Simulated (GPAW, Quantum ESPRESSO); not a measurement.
# S K ELNES/XANES of BeS (F-43m) from DFT, part 2 of 4

Aim: the S K edge of BeS (F-43m) by two routes, a Lanczos recursion (XSpectra) and a sum over empty bands (GPAW), to see which features are robust.

Quantum ESPRESSO 7.5 and GPAW 26.7.0; core-hole supercells, plane-wave PAW LDA.

So far. Step 2 (The field without a hole (Quantum ESPRESSO)): The mesh shows a gap of 3.00 eV, so the hole is first treated in a charged cell, without the excited electron. Step 3 (Spectrum without a core hole, S atom 1 (Quantum …): Main maxima below 24 eV (height): 4.4 eV (1.24), 6.0 eV (1.87), 7.7 eV (1.64), 9.5 eV (1.19), 13.2 eV (1.36) and 14.5 eV (1.36). A K edge sees empty p states on the absorber.

The database entry behind the starting cell differs from later determinations by our own check (0.1 to 0.3 % short, probably kX units), so it need not match the best structure at ambient conditions.

## 6. The atom with a core hole (Quantum ESPRESSO)

Level of this step: all-electron atom with a core hole and its PAW potential, LDA, scalar-relativistic (Quantum ESPRESSO).

The final state has one core electron fewer, so a PAW data set is made for an atom with that hole.

Input file S.lda-nl-kjpaw-1sch.ld1.in:

```
&input
   title='S', zed=16., rel=1, iswitch=3, dft='PZ',
   config='1s1 2s2 2p6 3s2 3p5 3d-1'
/
&inputp
   file_pseudopw='S.lda-nl-kjpaw-1sch.UPF', author='',
   lpaw=.true.,
   pseudotype=3,
   lloc=2,
   which_augfun='PSQ',
   rmatch_augfun_nc=.true.,
   nlcc=.true.,
   new_core_ps=.true.,
   rcore=1.5,
   tm=.true.,
   zval=7,
   lgipaw_reconstruction=.true., use_paw_as_gipaw=.true.
/
5
3S  1  0  2.00  0.00  1.50  1.70  0.0
3S  1  0  0.00  6.00  1.50  1.70  0.0
3P  2  1  5.00  0.00  1.50  1.70  0.0
3P  2  1  0.00  3.00  1.50  1.70  0.0
3D  3  2  0.00  1.50  1.60  1.60  0.0
```

Run with:

```bash
$ ld1.x < S.lda-nl-kjpaw-1sch.ld1.in > S.lda-nl-kjpaw-1sch.ld1.out
```

What it wrote:

```text
     [... banner and references ...]
PAW data will be used for GIPAW calculation
     --------------------------- All-electron run ----------------------------

     S
     scalar relativistic calculation

     atomic number is 16.00
     dft =PZ   lsd =0 sic =0 latt =0  beta=0.20 tr2=1.0E-14
     Exchange-correlation= PZ
                           (   1   1   0   0   0   0   0)
     mesh =1151 r(mesh) =  99.72449 a.u. xmin = -7.00 dx = 0.01250
     1 Ry =  13.60569312 eV, c = 137.03599908

     n l     nl                  e(Ry)          e(Ha)          e(eV)
     1 0     1S 1( 1.00)      -188.2481       -94.1240     -2561.2453
     2 0     2S 1( 2.00)       -17.7543        -8.8771      -241.5591
     2 1     2P 1( 6.00)       -14.1126        -7.0563      -192.0117
[...]
final scf error:  5.9E-15 reached in  31 iterations

     Etot =    -614.015646 Ry,    -307.007823 Ha,   -8354.108453 eV

     Ekin =     615.127413 Ry,     307.563707 Ha,    8369.234816 eV
     Encl =   -1500.848416 Ry,    -750.424208 Ha,  -20420.082973 eV
     Eh   =     312.508739 Ry,     156.254369 Ha,    4251.897998 eV
     Exc  =     -40.803382 Ry,     -20.401691 Ha,    -555.158293 eV

     normalization and overlap integrals

     s(1S/1S) =  1.000000  <r> =   0.0954  <r2> =    0.0122  r(max) =   0.0625
     s(1S/2S) = -0.001135
     s(1S/3S) = -0.000363
     s(2S/2S) =  1.000000  <r> =   0.4577  <r2> =    0.2488  r(max) =   0.3734
     s(2S/3S) = -0.000195
     s(2P/2P) =  1.000000  <r> =   0.4094  <r2> =    0.2087  r(max) =   0.3019
     s(2P/3P) = -0.000144
     s(3S/3S) =  1.000000  <r> =   1.5705  <r2> =    2.8774  r(max) =   1.3033
     s(3P/3P) =  1.000000  <r> =   1.8394  <r2> =    4.0846  r(max) =   1.4225

[...]
final scf error:  5.9E-15 reached in  31 iterations

     Etot =    -614.015646 Ry,    -307.007823 Ha,   -8354.108453 eV

     Ekin =     615.127413 Ry,     307.563707 Ha,    8369.234816 eV
     Encl =   -1500.848416 Ry,    -750.424208 Ha,  -20420.082973 eV
     Eh   =     312.508739 Ry,     156.254369 Ha,    4251.897998 eV
     Exc  =     -40.803382 Ry,     -20.401691 Ha,    -555.158293 eV

     normalization and overlap integrals

     s(1S/1S) =  1.000000  <r> =   0.0954  <r2> =    0.0122  r(max) =   0.0625
     s(1S/2S) = -0.001135
     s(1S/3S) = -0.000363
     s(2S/2S) =  1.000000  <r> =   0.4577  <r2> =    0.2488  r(max) =   0.3734
     s(2S/3S) = -0.000195
     s(2P/2P) =  1.000000  <r> =   0.4094  <r2> =    0.2087  r(max) =   0.3019
     s(2P/3P) = -0.000144
     s(3S/3S) =  1.000000  <r> =   1.5705  <r2> =    2.8774  r(max) =   1.3033
     s(3P/3P) =  1.000000  <r> =   1.8394  <r2> =    4.0846  r(max) =   1.4225

     ------------------------ End of All-electron run ------------------------

     ---------------------- Testing the pseudopotential ----------------------

     S
     scalar relativistic calculation

     atomic number is 16.00   valence charge is  7.00
     dft = SLA  PZ   NOGX NOGC   lsd =0 sic =0 latt =0  beta=0.20 tr2=1.0E-14
     mesh =1151 r(mesh) =  99.72449 xmin = -7.00 dx = 0.01250

     n l     nl             e AE (Ry)        e PS (Ry)    De AE-PS (Ry)
     1 0     3S   1( 2.00)       -1.45077       -1.45078        0.00000
     2 1     3P   1( 5.00)       -0.64806       -0.64807        0.00000

     eps = 1.5E-17  iter =  4

     Etot =    -614.015646 Ry,    -307.007823 Ha,   -8354.108453 eV
     Etotps =   -63.747696 Ry,     -31.873848 Ha,    -867.331583 eV

     Ekin =      38.094790 Ry,      19.047395 Ha,     518.306018 eV
     Encl =     -86.334792 Ry,     -43.167396 Ha,   -1174.644681 eV
     Ehrt =      25.295685 Ry,      12.647842 Ha,     344.165322 eV
     Ecxc =     -40.803378 Ry,     -20.401689 Ha,    -555.158243 eV
     (Ecc =      -0.176558 Ry,      -0.088279 Ha,      -2.402190 eV)

     ---------------------- End of pseudopotential test ----------------------
```

It took 0.67 s on 1 MPI rank of Arm Neoverse V2, shared host; peak memory 0.12 GiB.

Removing the core electron and adding it to the valence shell costs the free atom 2471.4 eV.

## 7. Supercell with FCH, S atom 1 (Quantum ESPRESSO)

The holes are 5.9 Å apart. The excited electron is left out and a uniform background balances the charge.

Input file scf.in:

```
&control
   calculation='scf', prefix='x', pseudo_dir='../pp', outdir='tmp', tprnfor=.true.
/
&system
   ibrav=0, nat=12, ntyp=3, nbnd=28
   ecutwfc=44, ecutrho=250
   occupations='fixed'
   tot_charge=1
/
&electrons
   conv_thr=1.2e-07, electron_maxstep=120
   mixing_beta=0.5
/
ATOMIC_SPECIES
S0 1.0 S.lda-nl-kjpaw-1sch.UPF
S 1.0 S.lda-nl-kjpaw.UPF
Be 1.0 Be.lda-n-kjpaw.UPF
CELL_PARAMETERS angstrom
  2.42500000 4.85000000 2.42500000
  2.42500000 -4.85000000 2.42500000
  2.42500000 -2.42500000 -4.85000000
ATOMIC_POSITIONS crystal
S0   0.12500000 0.37500000 0.00000000
S    0.79166667 0.37500000 0.33333333
S    0.62500000 0.87500000 0.00000000
S    0.45833333 0.37500000 0.66666667
S    0.29166667 0.87500000 0.33333333
S    0.95833333 0.87500000 0.66666667
Be   0.00000000 0.00000000 0.00000000
Be   0.66666667 0.00000000 0.33333333
Be   0.50000000 0.50000000 0.00000000
Be   0.33333333 0.00000000 0.66666667
Be   0.16666667 0.50000000 0.33333333
Be   0.83333333 0.50000000 0.66666667
K_POINTS automatic
4 3 4 0 0 0
```

Run with:

```bash
$ OMP_NUM_THREADS=1 mpirun --oversubscribe --bind-to none -np 4 pw.x -nk 4 -in scf.in > scf.out
```

What it wrote:

```text
     [... banner and references ...]
[banner, memory and clock lines left out]
using ibrav=0 with symmetry is DISCOURAGED, use correct ibrav instead

     G-vector sticks info

     bravais-lattice index     =            0
     lattice parameter (alat)  =      11.2250  a.u.
     unit-cell volume          =    1154.8168 (a.u.)^3
     number of atoms/cell      =           12
     number of atomic types    =            3
     number of electrons       =        48.00
     number of Kohn-Sham states=           28
     kinetic-energy cutoff     =      44.0000  Ry
     charge density cutoff     =     250.0000  Ry
     scf convergence threshold =      1.2E-07
     mixing beta               =       0.5000
     number of iterations used =            8  plain     mixing
     Exchange-correlation= SLA  PZ   NOGX NOGC
                           (   1   1   0   0   0   0   0)

     celldm(1)=  11.224997  celldm(2)=   0.000000  celldm(3)=   0.000000
     celldm(4)=   0.000000  celldm(5)=   0.000000  celldm(6)=   0.000000

     crystal axes: (cart. coord. in units of alat)
               a(1) = (   0.408248   0.816497   0.408248 )
               a(2) = (   0.408248  -0.816497   0.408248 )
               a(3) = (   0.408248  -0.408248  -0.816497 )

     reciprocal axes: (cart. coord. in units 2 pi/alat)
               b(1) = (  1.020621  0.612372  0.204124 )
               b(2) = (  0.612372 -0.612372  0.612372 )
               b(3) = (  0.816497  0.000000 -0.816497 )

     ../pp/S.lda-nl-kjpaw-1sch.UPF
     Pseudo is Projector augmented-wave + core cor, Zval =  7.0
     Shape of augmentation charge: PSQ
     Using radial grid of 1151 points,  4 beta functions with:
                l(1) =   0
[...]
iteration # 10     ecut=    44.00 Ry     beta= 0.50
     Davidson diagonalization with overlap
     ethr =  1.52E-09,  avg # of iterations =  3.8

     total energy              =    -423.11686892 Ry
     estimated scf accuracy    <       0.00000051 Ry

     iteration # 11     ecut=    44.00 Ry     beta= 0.50
     Davidson diagonalization with overlap
     ethr =  1.07E-09,  avg # of iterations =  5.0

     End of self-consistent calculation

          k = 0.0000 0.0000 0.0000 (  5695 PWs)   bands (ev):

   -11.1370  -7.8105  -6.5763  -6.3300  -6.0848  -6.0805  -1.5632  -1.3382
    -1.1926   0.4362   0.4901   0.7526   1.2528   1.6144   1.8986   1.9659
     2.7821   2.9405   3.5268   3.6881   3.8181   5.0365   5.1889   5.2055
     9.4705   9.9650  10.0614  10.5371

     [... bands of 16 further k-points ...]

     highest occupied, lowest unoccupied level (ev):     5.2055    8.0679

!    total energy              =    -423.11686917 Ry
     total all-electron energy =     -4770.899539 Ry
     estimated scf accuracy    <       0.00000008 Ry

     The total energy is the sum of the following terms:
     one-electron contribution =      15.50914166 Ry
     hartree contribution      =      17.61659082 Ry
     xc contribution           =     -40.68474338 Ry
     ewald contribution        =    -139.28611819 Ry
     one-center paw contrib.   =    -276.27174007 Ry

     convergence has been achieved in  11 iterations

     Forces acting on atoms (cartesian axes, Ry/au):

     atom    1 type  1   force =    -0.00014693   -0.00009528   -0.00014693
     atom    2 type  2   force =    -0.00158588    0.00257085   -0.00298100
     atom    3 type  2   force =     0.00026618   -0.00402120    0.00026618
[...]
atom   11 type  3   force =     0.02682573   -0.02894814   -0.01769050
     atom   12 type  3   force =    -0.01769050   -0.02894814    0.02682573

     Total force =     0.093425     Total SCF correction =     0.000215

     XML data file, charge density, pseudopotentials, collected wavefunctions
```

Wall time 26 s (4 MPI ranks); peak memory 0.13 GiB.

Energy with the hole: -64911.395 eV, cores included.

## 8. Spectrum with FCH, S atom 1 (Quantum ESPRESSO)

The Lanczos recursion gives the spectrum without computing empty bands; each polarisation needs a run of its own on the full k mesh. xe0 is set between filled and empty states, and states below it are cut. The file of filecore holds the core orbital, taken from the hole-free data set.

Input file xspectra.in:

```
&input_xspectra
   calculation='xanes_dipole', edge='K'
   prefix='x', outdir='tmp', xiabs=1, xe0=6.6367
   xonly_plot=.false., x_save_file='xanes.sav'
   xniter=3000, xcheck_conv=20, xerror=0.005
   xcoordcrys=.false., xepsilon(1)=1, xepsilon(2)=0, xepsilon(3)=0
/
&plot
   xnepoint=413, xemin=-10, xemax=45, terminator=.true., cut_occ_states=.true.
   xgamma=0.4
/
&pseudos
   filecore='../S.wfc'
/
&cut_occ
   cut_desmooth=0.1, cut_stepl=0.05, cut_stepu=0.05, cut_ierror=1e-5
/
5 4 5 0 0 0
```

xspectra_1.in, as its differences from xspectra.in of step 8:

```diff
@@ -5,3 +5,3 @@
    xniter=3000, xcheck_conv=20, xerror=0.005
-   xcoordcrys=.false., xepsilon(1)=1, xepsilon(2)=0, xepsilon(3)=0
+   xcoordcrys=.false., xepsilon(1)=0, xepsilon(2)=1, xepsilon(3)=0
 /
```

Run with:

```bash
$ OMP_NUM_THREADS=1 mpirun --oversubscribe --bind-to none -np 4 xspectra.x -nk 4 -in xspectra.in > xspectra.out
```

What it wrote:

```text
     [... banner and references ...]
Reading input_file

     calculation: xanes_dipole

     xepsilon  [cartesian coordinates]:   1.000000   0.000000   0.000000

     xonly_plot: FALSE
        => complete calculation: Lanczos + spectrum plot

     filecore (core-wavefunction file): ../S.wfc

     main plot parameters:
        cut_occ_states: TRUE
        gamma_mode:  constant
        -> using xgamma [eV]:  0.40
        xemin [eV]: -10.00
        xemax [eV]:  45.00
        xnepoint:  413
        xe0 [eV]:   6.636700 (energy zero read in input file)

     WARNING: variable ef_r is obsolete

                      Reading SCF save directory: x.save

     tmp/x.save/

     Exchange-correlation= PZ
                           (   1   1   0   0   0   0   0)

     G-vector sticks info

                           Getting the Fermi energy

     From SCF save directory:
        ehomo [eV]:    5.2055 (highest occupied level)
        elumo [eV]:    8.0679 (lowest occupied level)
        ef    [eV]:    5.2055

     -> ef (in eV) will be written in x_save_file

                           Energy zero of the spectrum

     -> ef will NOT be used as energy zero of the spectrum
       (because xe0 read in input file)

     G-vector sticks info

     bravais-lattice index     =            0
     lattice parameter (alat)  =      11.2250  a.u.
     unit-cell volume          =    1154.8168 (a.u.)^3
     number of atoms/cell      =           12
     number of atomic types    =            3
     number of electrons       =        48.00
     number of Kohn-Sham states=           28
     kinetic-energy cutoff     =      44.0000  Ry
     charge density cutoff     =     250.0000  Ry
     Exchange-correlation= PZ
                           (   1   1   0   0   0   0   0)

     celldm(1)=  11.224997  celldm(2)=   0.000000  celldm(3)=   0.000000
     celldm(4)=   0.000000  celldm(5)=   0.000000  celldm(6)=   0.000000

     crystal axes: (cart. coord. in units of alat)
               a(1) = (   0.408248   0.816497   0.408248 )
               a(2) = (   0.408248  -0.816497   0.408248 )
               a(3) = (   0.408248  -0.408248  -0.816497 )

     reciprocal axes: (cart. coord. in units 2 pi/alat)
               b(1) = (  1.020621  0.612372  0.204124 )
               b(2) = (  0.612372 -0.612372  0.612372 )
               b(3) = (  0.816497  0.000000 -0.816497 )

     ../pp/S.lda-nl-kjpaw-1sch.UPF
     Pseudo is Projector augmented-wave + core cor, Zval =  7.0
     Shape of augmentation charge: PSQ
     Using radial grid of 1151 points,  4 beta functions with:
                l(1) =   0
                l(2) =   0
                l(3) =   1
                l(4) =   1
     Q(r) pseudized with 0 coefficients

     ../pp/S.lda-nl-kjpaw.UPF
     Pseudo is Projector augmented-wave + core cor, Zval =  6.0
     Shape of augmentation charge: PSQ
     Using radial grid of 1151 points,  4 beta functions with:
                l(1) =   0
                l(2) =   0
                l(3) =   1
                l(4) =   1
     Q(r) pseudized with 0 coefficients

     PseudoPot. #3 for Be:     Pseudo is Projector augmented-wave + core cor, Zval =  2.0

     atomic species   valence    mass     pseudopotential
     S0                7.00     1.00000     S ( 1.00)
     S                 6.00     1.00000     S ( 1.00)
     Be                2.00     1.00000     Be( 1.00)

      2 Sym. Ops. (no inversion) found

   Cartesian axes

     site n.     atom                  positions (alat units)
         1        S0     tau(   1) = (   0.2041241  -0.2041241   0.2041241  )
         2        S      tau(   2) = (   0.6123724   0.2041241   0.2041241  )
         3        S      tau(   3) = (   0.6123724  -0.2041241   0.6123724  )
         4        S      tau(   4) = (   0.6123724  -0.2041241  -0.2041241  )
         5        S      tau(   5) = (   0.6123724  -0.6123724   0.2041241  )
         6        S      tau(   6) = (   1.0206207  -0.2041241   0.2041241  )
         7        Be     tau(   7) = (   0.0000000   0.0000000   0.0000000  )
         8        Be     tau(   8) = (   0.4082483   0.4082483   0.0000000  )
         9        Be     tau(   9) = (   0.4082483   0.0000000   0.4082483  )
        10        Be     tau(  10) = (   0.4082483  -0.0000000  -0.4082483  )
        11        Be     tau(  11) = (   0.4082483  -0.4082483   0.0000000  )
        12        Be     tau(  12) = (   0.8164966  -0.0000000  -0.0000000  )

     number of k points=   100

     Number of k-points >= 100: set verbosity='high' to print them.

     Dense  grid:    77215 G-vectors     FFT dimensions: (  60,  60,  60)

     Smooth grid:    45509 G-vectors     FFT dimensions: (  48,  48,  48)

     The potential is recalculated from file :
     tmp/x.save/charge-density

     Starting wfcs are   48 atomic wfcs
     Checking if some PAW data can be deallocated...

               Reading core wavefunction file for the absorbing atom

     ../S.wfc successfully read

                              Attributing the PAW radii
                     for the absorbing atom [units: Bohr radius]

        PAW proj 1: r_paw(l= 0)= 2.55  (1.5*r_cut)
        PAW proj 2: r_paw(l= 0)= 2.55  (1.5*r_cut)
        PAW proj 3: r_paw(l= 1)= 2.55  (1.5*r_cut)
        PAW proj 4: r_paw(l= 1)= 2.55  (1.5*r_cut)

        NB: The calculation will not necessary use all these r_paw values.
            - For a edge in the electric-dipole approximation,
              only the r_paw(l=1) values are used.
            - For a K edge in the electric-quadrupole approximation,
              only the r_paw(l=2) values are used.

            - For a L2 or L3 edge in the electric-quadrupole approximation,

              all projectors (s, p and d) are used.

                          Starting XANES calculation
                     in the electric dipole approximation

     Method of calculation based on the Lanczos recursion algorithm
        - STEP 1: Construction of a kpoint-dependent Lanczos basis,
          in which the Hamiltonian is tridiagonal (each 'iter'
          corresponds to the calculation of one more Lanczos vector)
        - STEP 2: Calculation of the cross-section as a continued fraction
          averaged over the k-points.

     ... Begin STEP 1 ...

        Radial transition matrix element(s) used in the calculation of the
        initial vector of the Lanczos basis (|tilde{phi}_abs> normalized)
        | For PAW proj. (l=1) #1: radial matrix element =   0.020214495
        | For PAW proj. (l=1) #2: radial matrix element =   0.028470800

NB: the    25 k-point are not all listed below because npool=  4
        |-------------------------------------------------------------
        ! k-point #     1:  ( 0.0000,  0.0000,  0.0000),  0.0200,   1
        |-------------------------------------------------------------
 okvan= T
        |   Norm of the initial Lanczos vector: 0.19025665E-01
        |   Estimated error at iter     20:   1.00563596
        |   Estimated error at iter     40:   0.47528727
        |   Estimated error at iter     60:   0.11901134
        |   Estimated error at iter     80:   0.15993251
        |   Estimated error at iter    100:   0.14253120
[...]
!   => CONVERGED at iter    400 with error=  0.00469222
        |-------------------------------------------------------------
        ! k-point #     2:  ( 0.1633,  0.0000, -0.1633),  0.0200,   1
        |-------------------------------------------------------------
 okvan= T
        |   Norm of the initial Lanczos vector: 0.19024515E-01
[...]
!   => CONVERGED at iter    420 with error=  0.00445938
        |-------------------------------------------------------------
     [... 22 further k-points ...]
        ! k-point #    25:  ( 0.8573,  0.1225, -0.6124),  0.0200,   1
        |-------------------------------------------------------------
 okvan= T
        |   Norm of the initial Lanczos vector: 0.19025338E-01
[...]
|   Estimated error at iter    360:   0.00555591
        |   Estimated error at iter    380:   0.00943034
        |   Estimated error at iter    400:   0.00750976
        !   => CONVERGED at iter    420 with error=  0.00394124

     Results of STEP 1 successfully written in x_save_file
     x_save_file name:
     ->  xanes.sav
     x_save_file version:  2

     ... End STEP 1 ...

     ... Begin STEP 2 ...

     The spectrum is calculated using the following parameters:
        xe0 [eV]:    6.6367
        the occupied states are elimintate from the spectrum
        xemin [eV]: -10.00
        xemax [eV]:  45.00
        xnepoint:  413
        constant broadening parameter [eV]:    0.400
        Core level energy [eV]:  -2472.
         (from electron binding energy of neutral atoms in X-ray data booklet)

     Cross-section successfully written in xanes.dat

     ... End STEP 2 ...

                                END JOB XSpectra
```

Run time: 88 s. Hardware: 4 MPI ranks; peak memory 0.1 GiB; 5.8 min of CPU time.

The S K spectrum, S atom 1, full core hole (charged cell) (energy from the lowest empty level; intensity scaled to a mean of 1 over the first 20 eV; the points at xe0, where the cut of filled states can leave a spike, are interpolated):

```csv
E (eV),intensity
-2.00,0.04
-1.25,0.06
-0.50,0.08
0.25,0.14
1.00,0.30
1.75,0.65
2.50,1.30
3.25,1.72
4.00,1.82
4.75,1.57
5.50,1.55
6.25,1.35
7.00,1.25
7.75,1.14
8.50,1.06
9.25,1.02
10.00,1.05
10.75,0.95
11.50,0.93
12.25,0.82
13.00,1.01
13.75,1.20
14.50,1.04
15.25,0.83
16.00,0.73
16.75,0.77
17.50,0.73
18.25,0.73
19.00,0.56
19.75,0.55
20.50,0.64
21.25,0.50
22.00,0.55
22.75,0.70
23.50,0.64
24.25,0.55
25.00,0.66
25.75,0.81
26.50,0.73
27.25,0.61
28.00,0.55
28.75,0.52
29.50,0.67
30.25,0.89
31.00,0.94
31.75,0.90
```

Main maxima below 24 eV (height): 3.7 eV (1.84), 7.3 eV (1.30), 8.7 eV (1.08), 9.8 eV (1.09), 13.5 eV (1.22) and 16.7 eV (0.77). 

The hole costs E(hole) − E(ground) = 2467.72 eV, and the lowest empty level of the hole cell lies at 8.07 eV, which puts the zero at 2475.79 eV. One term is added: -16.82 eV, since the hole is spin-paired here and a spin-polarised one costs that much less in the free atom (computed apart). The photon energy is then 2458.97 eV. The functional and the charged cell's background leave an error in such absolute values: in the free atom LDA prices this hole 9.1 eV below PBE (computed apart), and PBE is itself good to a few eV.

(Part 2 of 4 ends here.)

[Banner, clock and machine lines of the logs are left out without a mark of their own.]

[Logs are printed without paths, hosts, clocks, repeated set-up lines and the standing remarks that a program may print on its own settings, such as how far it seeks lower states.]

[Hosts, paths, dates, database ids (printed as entryN), source tags and the programs' standing remarks are cut or masked in the printed files.]

[Lists of maxima count a maximum above −3 eV only where it reaches 4 % of the highest in the window and stands out from its surroundings by 2 % of it (1.5 % where it reaches 55 %); shoulders and weaker maxima are passed over, and of the rest the first, up to two pre-edge ones and the few strongest are named.]
